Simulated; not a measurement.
# AuCu3: which shell does photoemission see at 21.2 and 150 eV? (LDA)

The valence band of AuCu3 mixes several shells. Work out by hand which one leads the spectrum's area at each photon energy.

Filled states come from the projected DOS of the program (LDA, plane waves); cross sections σ and asymmetry parameters β are those of free atoms in a Dirac–Hartree–Slater calculation. A shell's area is states × σ × angular factor, which is 1 + β·P₂(cos θ) for linear light, with θ = 10° from the polarisation and P₂ = 0.955.

**At 21.2 eV** (states counted from 11.2 eV below the zero; other shells add 0.56 to the products' sum of 45.6):

| shell | filled states a cell | cross section (Mb an electron) | β | angular factor | product | share by hand (%) | share in the simulated spectrum (%) |
| --- | --- | --- | --- | --- | --- | --- | --- |
| Au 5d | 9.69 | 3.02 | -0.11 | 0.90 | 26.2 | 58 | 58 |
| Cu 3d | 29.37 | 0.796 | -0.20 | 0.81 | 18.8 | 41 | 41 |

**At 150 eV** (states counted from 11.3 eV below the zero; other shells add 0.12 to the products' sum of 24.7):

| shell | filled states a cell | cross section (Mb an electron) | β | angular factor | product | share by hand (%) | share in the simulated spectrum (%) |
| --- | --- | --- | --- | --- | --- | --- | --- |
| Au 5d | 9.69 | 0.0273 | 1.86 | 2.77 | 0.732 | 3 | 3 |
| Cu 3d | 29.37 | 0.438 | 0.89 | 1.85 | 23.8 | 97 | 97 |

Au 5d leads at 21.2 eV and Cu 3d at 150 eV. Between the two energies σ of Au 5d changes by a factor 0.0090 and that of Cu 3d by 0.55, so their ratio moves 61-fold in favour of the second. The simulated spectrum uses the same rule on the energy-resolved DOS, so the two share columns agree within a few points.

Only crystals where the two columns agree within 4 points and the lead is clear are worked in this form. Free-atom cross sections ignore the solid's final states, no escape depth or background enters, and the count of states a shell hangs on the projection.

Cost of the run (SCF, states at listed k-points, bands and DOS, LDA, Cu3Au, 4 atoms, k-mesh 10×10×10, cutoff 420 eV, dense mesh 12×12×12): 6.6 s of wall time on 4 threads of Intel Xeon Platinum 8259CL at 2.50GHz (Skylake/Cascade Lake), shared host.
